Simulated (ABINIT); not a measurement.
# BaTiO3 (Pm-3m): G0W0 with and without spin-orbit coupling

Aim: spinor G0W0 for BaTiO3 (Pm-3m) beside the scalar-relativistic result.

Method: PBE and many-body steps on it, plane waves, in ABINIT 10.8.3.

**The experiments to reproduce.**

- Gap 3.2 eV: optical gap from first-derivative diffuse reflectance spectrum; UV-vis diffuse reflectance; powder (“Influence of Rapid Heat Treatment on the Photocatalytic Activity and Stability of Barium Titanates Against a Broad Range of Pollutants”, 2024, pmc:11596716).

- Gap 3.28 eV: optical gap from first-derivative diffuse reflectance spectrum; UV-vis diffuse reflectance; powder (commercial cubic reference powder, crystallite size 31.8 nm) (“Influence of Rapid Heat Treatment on the Photocatalytic Activity and Stability of Barium Titanates Against a Broad Range of Pollutants”, 2024, pmc:11596716).

## Step 1: Starting point

The structure is cubic, space group Pm-3m (No. 221). Conventional cell: a = 4.006 Å, b = 4.006 Å, c = 4.006 Å, α = 90.00°, β = 90.00°, γ = 90.00°. Ba has 12 O at 2.83 Å nearest. Ti has 6 O at 2.00 Å nearest. O has 2 Ti at 2.00 Å and 4 Ba at 2.83 Å nearest. Farther neighbours and most contacts between anions are not listed.

The cell and positions come from the Crystallography Open Database and are kept as given unless a step says otherwise. Spin-orbit coupling is left out unless a step names it.

## Step 2: Empty states on the mesh, 4×4×4 mesh, 93 bands

This step: ABINIT 10.8.3; DFT, PBE, plane waves, norm-conserving pseudopotentials.

The sums over transitions need many empty states on a uniform mesh; this step solves for them.

Input file run.abi:

```
acell 3*1.0 Angstrom
rprim 
  4.006000000000 0.000000000000 0.000000000000
  0.000000000000 4.006000000000 0.000000000000
  0.000000000000 0.000000000000 4.006000000000
ntypat 3
znucl 56 22 8
natom 5
typat 1 2 3 3 3
xred 
  0.500000000000 0.500000000000 0.500000000000
  0.000000000000 0.000000000000 0.000000000000
  0.500000000000 0.000000000000 0.000000000000
  0.000000000000 0.500000000000 0.000000000000
  0.000000000000 0.000000000000 0.500000000000
pp_dirpath "pseudos"
pseudos "Ba.upf, Ti.upf, O.upf"
ecut 38
ngkpt 4 4 4
nshiftk 1
shiftk 0 0 0
kptopt 1
chksymbreak 0
iscf -2
irdden 1
istwfk *1
nband 93
nbdbuf 8
tolwfr 1e-09
nstep 60
prtvol 0
indata_prefix "in"
outdata_prefix "out"
tmpdata_prefix "tmp"
```

Started as:

```
$ OMP_NUM_THREADS=1 mpirun -n 8 abinit run.abi > log
```

Numbers of over 12 decimals in the logs are rounded to 6 here.

The program printed:

```text
.Version 10.8.3 of ABINIT. v10.8.2 released Aug 2026.

 Symmetries : space group Pm -3 m (#221); Bravais cP (primitive cubic)
[... echo of the input left out ...]
== DATASET  1 ==================================================================
-   mpi_nproc: 8, omp_nthreads: 1 (-1 if OMP is not activated)
-    --> not optimal distribution: autoparal keyword recommended in input file <--

--- !DatasetInfo
iteration_state: {dtset: 1, }
dimensions: {natom: 5, nkpt: 10, mband: 93, nsppol: 1, nspinor: 1, nspden: 1, mpw: 4945, }
cutoff_energies: {ecut:  38.0, pawecutdg:  -1.0, }
[...]
1.83301    1.84900    1.84900    1.86086    1.86086    1.86086    1.87626    1.87626
   1.87626    1.92694    1.92694    1.92694    2.03169    2.03170    2.03172    2.04970
   2.04971    2.06472    2.06534    2.06552    2.08156
 prteigrs : prtvol=0 or 1, do not print more k-points.

== END DATASET(S) ==============================================================
================================================================================

 -outvars: echo values of variables after computation  --------
            nband          93
             nkpt          10
          spgroup         221
 [... the other variables as echoed above ...]

 Calculation completed.
```

The job ended after 27 s (8 MPI ranks of INTEL XEON PLATINUM 8581C at 2.10GHz (Emerald Rapids), shared host; peak memory 0.66 GiB).

This step gave:

```
gap                                                           : 1.795 eV
k of the valence top                                          : 0.5, 0.5, 0.5
k of the conduction bottom                                    : 0, 0, 0
least direct gap                                              : 1.934 eV
k points computed                                             : 10
lowest point of the top converged band, above the valence top : 48.69 eV
```

On this mesh the gap is 1.795 eV.

The density comes from a self-consistent run that is not shown.

## Step 3: Screening, 4×4×4 mesh, 85 bands, screening to 108.8 eV

The RPA dielectric matrix is built and inverted for each q.

This step: RPA screening on PBE, plane waves, norm-conserving pseudopotentials.

Edit run.abi of step 2 so:

```diff
@@ -23,10 +23,11 @@
 chksymbreak 0
-iscf -2
-irdden 1
 istwfk *1
-nband 93
-nbdbuf 8
-tolwfr 1e-09
-nstep 60
-prtvol 0
+occopt 1
+irdwfk 1
+optdriver 3
+nband 85
+ecuteps 4
+inclvkb 0
+awtr 1
+symchi 1
 indata_prefix "in"
```

The program printed:

```text
.Version 10.8.3 of ABINIT. v10.8.2 released Aug 2026.

 Symmetries : space group Pm -3 m (#221); Bravais cP (primitive cubic)
[... echo of the input left out ...]
== DATASET  1 ==================================================================
-   mpi_nproc: 8, omp_nthreads: 1 (-1 if OMP is not activated)

--- !DatasetInfo
iteration_state: {dtset: 1, }
dimensions: {natom: 5, nkpt: 10, mband: 85, nsppol: 1, nspinor: 1, nspden: 1, mpw: 4945, }
cutoff_energies: {ecut:  38.0, pawecutdg:  -1.0, }
electrons: {nelect:   4.00000000E+01, charge:   0.00000000E+00, occopt:   1.00000000E+00, tsmear:   1.00000000E-02, }

 SCREENING: Calculation of the susceptibility and dielectric matrices

 Based on a program developped by R.W. Godby, V. Olevano, G. Onida, and L. Reining.
 Incorporated in ABINIT by V. Olevano, G.-M. Rignanese, and M. Torrent.
.Using double precision arithmetic ; gwpc =  8

[... cell and pseudopotentials left out ...]
--------------------------------------------------------------------------------

 ==== K-mesh for the wavefunctions ====
 Number of points in the irreducible wedge :    10
[... list of points left out ...]
 Together with 48 symmetry operations and time-reversal symmetry
 yields    64 points in the full Brillouin Zone.

 ==== Q-mesh for the screening function ====
 Number of points in the irreducible wedge :    10
[... list of points left out ...]
 Together with 48 symmetry operations and time-reversal symmetry
 yields    64 points in the full Brillouin Zone.

 setmesh: FFT mesh size selected  =    27x   27x   27
          total number of points  =        19683

 vcoul_init : cutoff-mode = AUXILIARY_FUNCTION
 q-points for optical limit:   1
     1)      0.000010    0.000020    0.000030

- screening: taking advantage of time-reversal symmetry
- Maximum band index for partially occupied states nbvw = 20
- Remaining bands to be divided among processors   nbcw = 65
- Number of bands treated by each node ~8

 Number of electrons calculated from density =   40.0000; Expected =   40.0000
 average of density, n =  0.092200
 r_s =    1.3732
 omega_plasma =   29.2901 [eV]

 calculating chi0 at frequencies [eV] :
  1    0.000000E+00    0.000000E+00
  2    0.000000E+00    2.929010E+01

--------------------------------------------------------------------------------
  q-point number  1        q = ( 0.000000, 0.000000, 0.000000) [r.l.u.]
--------------------------------------------------------------------------------
[... chi0 elements left out ...]
 For q-point:  0.000010 0.000020 0.000030
  dielectric constant =   7.8745
  dielectric constant without local fields =   8.3436

  Average fulfillment of the sum rule on Im[epsilon] for q-point    1 :     54.23  [%]
[... wings left out ...]
  q-point number  2        q = ( 0.250000, 0.000000, 0.000000) [r.l.u.]
--------------------------------------------------------------------------------
[... chi0 elements left out ...]
  Average fulfillment of the sum rule on Im[epsilon] for q-point    2 :     69.43  [%]

 [... 8 further q-points ...]
```

Run time: 20 s. Hardware: 8 MPI ranks; peak memory 1.5 GiB; 2.6 min of CPU time.

Numbers from this step:

```yaml
eps_infinity_with_local_fields_on_this_mesh_along_the_program_s_q_direction: 7.875
the_same_without_local_fields: 8.344
plasma_frequency: 29.29 eV
plane_waves_in_the_screening_matrix: 171
```

Local fields lower ε∞ by 6 %. On a Γ-centred mesh this coarse the value itself is usually too large, while a short band sum pulls it down.

## Step 4: Scalar-relativistic

The self-energy is evaluated for the states that the input lists, and the levels follow from it, in one-shot runs by the linearised quasiparticle equation.

This step: G0W0 on PBE, plane waves, norm-conserving pseudopotentials.

Edit run.abi of step 3 so:

```diff
@@ -26,8 +26,21 @@
 irdwfk 1
-optdriver 3
+optdriver 4
 nband 85
+gwcalctyp 0
+ecutsigx 38
+symsigma 1
+nkptgw 4
+kptgw 
+  0.5000000000 0.5000000000 0.5000000000
+  0.0000000000 0.0000000000 0.0000000000
+  0.5000000000 0.0000000000 0.0000000000
+  0.5000000000 0.5000000000 0.0000000000
+bdgw 
+  18 23
+  18 23
+  19 23
+  18 22
 ecuteps 4
-inclvkb 0
-awtr 1
-symchi 1
+irdscr 1
+ppmodel 1
 indata_prefix "in"
```

The program printed:

```text
.Version 10.8.3 of ABINIT. v10.8.2 released Aug 2026.

 Symmetries : space group Pm -3 m (#221); Bravais cP (primitive cubic)
[... echo of the input left out ...]
== DATASET  1 ==================================================================
-   mpi_nproc: 8, omp_nthreads: 1 (-1 if OMP is not activated)

--- !DatasetInfo
iteration_state: {dtset: 1, }
dimensions: {natom: 5, nkpt: 10, mband: 85, nsppol: 1, nspinor: 1, nspden: 1, mpw: 4945, }
cutoff_energies: {ecut:  38.0, pawecutdg:  -1.0, }
electrons: {nelect:   4.00000000E+01, charge:   0.00000000E+00, occopt:   1.00000000E+00, tsmear:   1.00000000E-02, }

 SIGMA: Calculation of the GW corrections

 Based on a program developped by R.W. Godby, V. Olevano, G. Onida, and L. Reining.
 Incorporated in ABINIT by V. Olevano, G.-M. Rignanese, and M. Torrent.
.Using double precision arithmetic ; gwpc =  8

[... cell and pseudopotentials left out ...]
--------------------------------------------------------------------------------

 ==== K-mesh for the wavefunctions ====
 Number of points in the irreducible wedge :    10
[... list of points left out ...]
 Together with 48 symmetry operations and time-reversal symmetry
 yields    64 points in the full Brillouin Zone.

 ==== Q-mesh for screening function ====
 Number of points in the irreducible wedge :    10
[... list of points left out ...]
 Together with 48 symmetry operations and time-reversal symmetry
 yields    64 points in the full Brillouin Zone.

 vcoul_init : cutoff-mode = AUXILIARY_FUNCTION
 q-points for optical limit:   1
     1)      0.000010    0.000020    0.000030
 setmesh: FFT mesh size selected  =    45x   45x   45
          total number of points  =        91125

 Number of electrons calculated from density =   40.0000; Expected =   40.0000
 average of density, n =  0.092200
 r_s =    1.3732
 omega_plasma =   29.2901 [eV]

 === KS Band Gaps ===
  >>>> For spin  1
   Minimum direct gap =   1.9341 [eV], located at k-point      :   0.0000  0.0000  0.0000
   Fundamental gap    =   1.7945 [eV], Top of valence bands at :   0.5000  0.5000  0.5000
                                       Bottom of conduction at :   0.0000  0.0000  0.0000
 SIGMA fundamental parameters:
 PLASMON POLE MODEL  1
 number of plane-waves for SigmaX                 4945
 number of plane-waves for SigmaC and W            171
 number of plane-waves for wavefunctions          4945
 number of bands                                    85
 number of independent spin polarizations            1
 number of spinorial components                      1
 number of k-points in IBZ                          10
 number of q-points in IBZ                          10
 number of symmetry operations                      48
 number of k-points in BZ                           64
 number of q-points in BZ                           64
 number of frequencies for dSigma/dE                 9
 frequency step for dSigma/dE [eV]                0.25
 number of omega for Sigma on real axis              0
 max omega for Sigma on real axis  [eV]           0.00
 zcut for avoiding poles [eV]                     0.10

 EPSILON^-1 parameters (SCR file):
 dimension of the eps^-1 matrix on file            171
 dimension of the eps^-1 matrix used               171
 number of plane-waves for wavefunctions          4945
 number of bands                                    85
 number of q-points in IBZ                          10
 number of frequencies                               2
 number of real frequencies                          1
 number of imag frequencies                          1

 matrix elements of self-energy operator (all in [eV])

 Perturbative Calculation

--- !SelfEnergy_ee
iteration_state: {dtset: 1, }
kpoint     : [   0.500,    0.500,    0.500, ]
spin       : 1
KS_gap     :    4.198
QP_gap     :    5.946
Delta_QP_KS:    1.748
data: !SigmaeeData |
     Band     E0 <VxcDFT>   SigX SigC(E0)      Z dSigC/dE  Sig(E)    E-E0       E
       18   6.598 -19.983 -25.021   5.318   0.763  -0.311 -19.770   0.213   6.811
       19   6.598 -19.983 -25.021   5.318   0.763  -0.311 -19.770   0.213   6.811
       20   6.598 -19.983 -25.021   5.318   0.763  -0.311 -19.770   0.213   6.811
       21  10.796 -21.916 -13.166  -6.081   0.735  -0.361 -19.954   1.961  12.757
       22  10.796 -21.916 -13.166  -6.081   0.735  -0.361 -19.954   1.961  12.757
       23  10.796 -21.916 -13.166  -6.081   0.735  -0.361 -19.954   1.961  12.757

--- !SelfEnergy_ee
iteration_state: {dtset: 1, }
kpoint     : [   0.000,    0.000,    0.000, ]
spin       : 1
KS_gap     :    1.934
QP_gap     :    3.364
Delta_QP_KS:    1.430
data: !SigmaeeData |
     Band     E0 <VxcDFT>   SigX SigC(E0)      Z dSigC/dE  Sig(E)    E-E0       E
[...]
--- !SelfEnergy_ee
iteration_state: {dtset: 1, }
kpoint     : [   0.500,    0.000,    0.000, ]
spin       : 1
KS_gap     :    2.648
QP_gap     :    4.237
Delta_QP_KS:    1.590
data: !SigmaeeData |
     Band     E0 <VxcDFT>   SigX SigC(E0)      Z dSigC/dE  Sig(E)    E-E0       E
[...]
--- !SelfEnergy_ee
iteration_state: {dtset: 1, }
kpoint     : [   0.500,    0.500,    0.000, ]
spin       : 1
KS_gap     :    3.607
QP_gap     :    5.317
Delta_QP_KS:    1.710
data: !SigmaeeData |
     Band     E0 <VxcDFT>   SigX SigC(E0)      Z dSigC/dE  Sig(E)    E-E0       E
[...]
20   6.524 -19.809 -24.847   5.291   0.763  -0.310 -19.615   0.194   6.718
       21  10.132 -21.428 -13.320  -5.579   0.753  -0.329 -19.525   1.904  12.035
       22  10.132 -21.428 -13.320  -5.579   0.753  -0.329 -19.525   1.904  12.035

== END DATASET(S) ==============================================================
================================================================================

 -outvars: echo values of variables after computation  --------
           etotal      0.0000000000E+00
            nband          85
             nkpt          10
          spgroup         221
 [... the other variables as echoed above ...]

 Calculation completed.
```

The job ended after 9.9 s (8 MPI ranks; peak memory 1.4 GiB; 78 s of CPU time).

This step gave:

- G0W0 gap on the mesh: 3.218 eV
- starting gap on the mesh: 1.795 eV
- k of the valence top: 0.5, 0.5, 0.5
- k of the conduction bottom: 0, 0, 0
- Z at the valence top: 0.763
- Z at the conduction bottom: 0.779
- least direct G0W0 gap on the computed points: 3.364 eV

The gap on the mesh goes from 1.79 eV to 3.22 eV, a correction of +1.42 eV.

## Step 5: Empty states on the mesh, 4×4×4 mesh, 186 bands

This step: DFT, PBE with spin-orbit coupling, plane waves, norm-conserving pseudopotentials.

Edit run.abi of step 4 so:

```diff
@@ -18,2 +18,3 @@
 ecut 38
+nspinor 2
 ngkpt 4 4 4
@@ -23,24 +24,10 @@
 chksymbreak 0
+iscf -2
+irdden 1
 istwfk *1
-occopt 1
-irdwfk 1
-optdriver 4
-nband 85
-gwcalctyp 0
-ecutsigx 38
-symsigma 1
-nkptgw 4
-kptgw 
-  0.5000000000 0.5000000000 0.5000000000
-  0.0000000000 0.0000000000 0.0000000000
-  0.5000000000 0.0000000000 0.0000000000
-  0.5000000000 0.5000000000 0.0000000000
-bdgw 
-  18 23
-  18 23
-  19 23
-  18 22
-ecuteps 4
-irdscr 1
-ppmodel 1
+nband 186
+nbdbuf 16
+tolwfr 1e-09
+nstep 60
+prtvol 0
 indata_prefix "in"
```

The program printed:

```text
.Version 10.8.3 of ABINIT. v10.8.2 released Aug 2026.

 Symmetries : space group Pm -3 m (#221); Bravais cP (primitive cubic)
[... echo of the input left out ...]
== DATASET  1 ==================================================================
-   mpi_nproc: 8, omp_nthreads: 1 (-1 if OMP is not activated)
-    --> not optimal distribution: autoparal keyword recommended in input file <--

--- !DatasetInfo
iteration_state: {dtset: 1, }
dimensions: {natom: 5, nkpt: 10, mband: 186, nsppol: 1, nspinor: 2, nspden: 1, mpw: 4945, }
cutoff_energies: {ecut:  38.0, pawecutdg:  -1.0, }
[...]
2.02871    2.02871    2.03313    2.03313    2.03313    2.03313    2.04965    2.04965
   2.04965    2.04965    2.06432    2.06432    2.06433    2.06433    2.06540    2.06540
   2.08155    2.08163
 prteigrs : prtvol=0 or 1, do not print more k-points.

== END DATASET(S) ==============================================================
================================================================================

 -outvars: echo values of variables after computation  --------
            nband         186
             nkpt          10
          spgroup         221
 [... the other variables as echoed above ...]

 Calculation completed.
```

Wall time 3.7 min (8 MPI ranks); peak memory 1 GiB.

This step gave:

```
gap                                                           : 1.762 eV
k of the valence top                                          : 0.5, 0.5, 0.5
k of the conduction bottom                                    : 0, 0, 0
least direct gap                                              : 1.859 eV
k points computed                                             : 10
lowest point of the top converged band, above the valence top : 48.59 eV
```

On this mesh the gap is 1.762 eV.

The density comes from a self-consistent run that is not shown, made with spin-orbit coupling and fully relativistic files.

[end of part 1 of 2]

[Paths, hosts, dates, memory and timing lines, banners, echoed tables and standing remarks are left out of the program output.]

[Logs are printed without paths, hosts, clocks, repeated set-up lines and the standing remarks that a program may print on its own settings, such as how far it seeks lower states.]

[Runs of the session that timed out or met a known fault of the program may be left out.]

[Hosts, paths, dates, database ids (printed as entryN), source tags and the programs' standing remarks are cut or masked in the printed files.]

[G0W0 gaps are taken among the corrected bands and points alone; a level outside them can change the order at an edge.]

[Where the unnamed code stands beside ABINIT at settings called matched, ABINIT's density can come from a denser mesh and the files from another edition; pairs whose starting gaps differed by over 0.03 eV were left out, so agreement reads better than it is.]
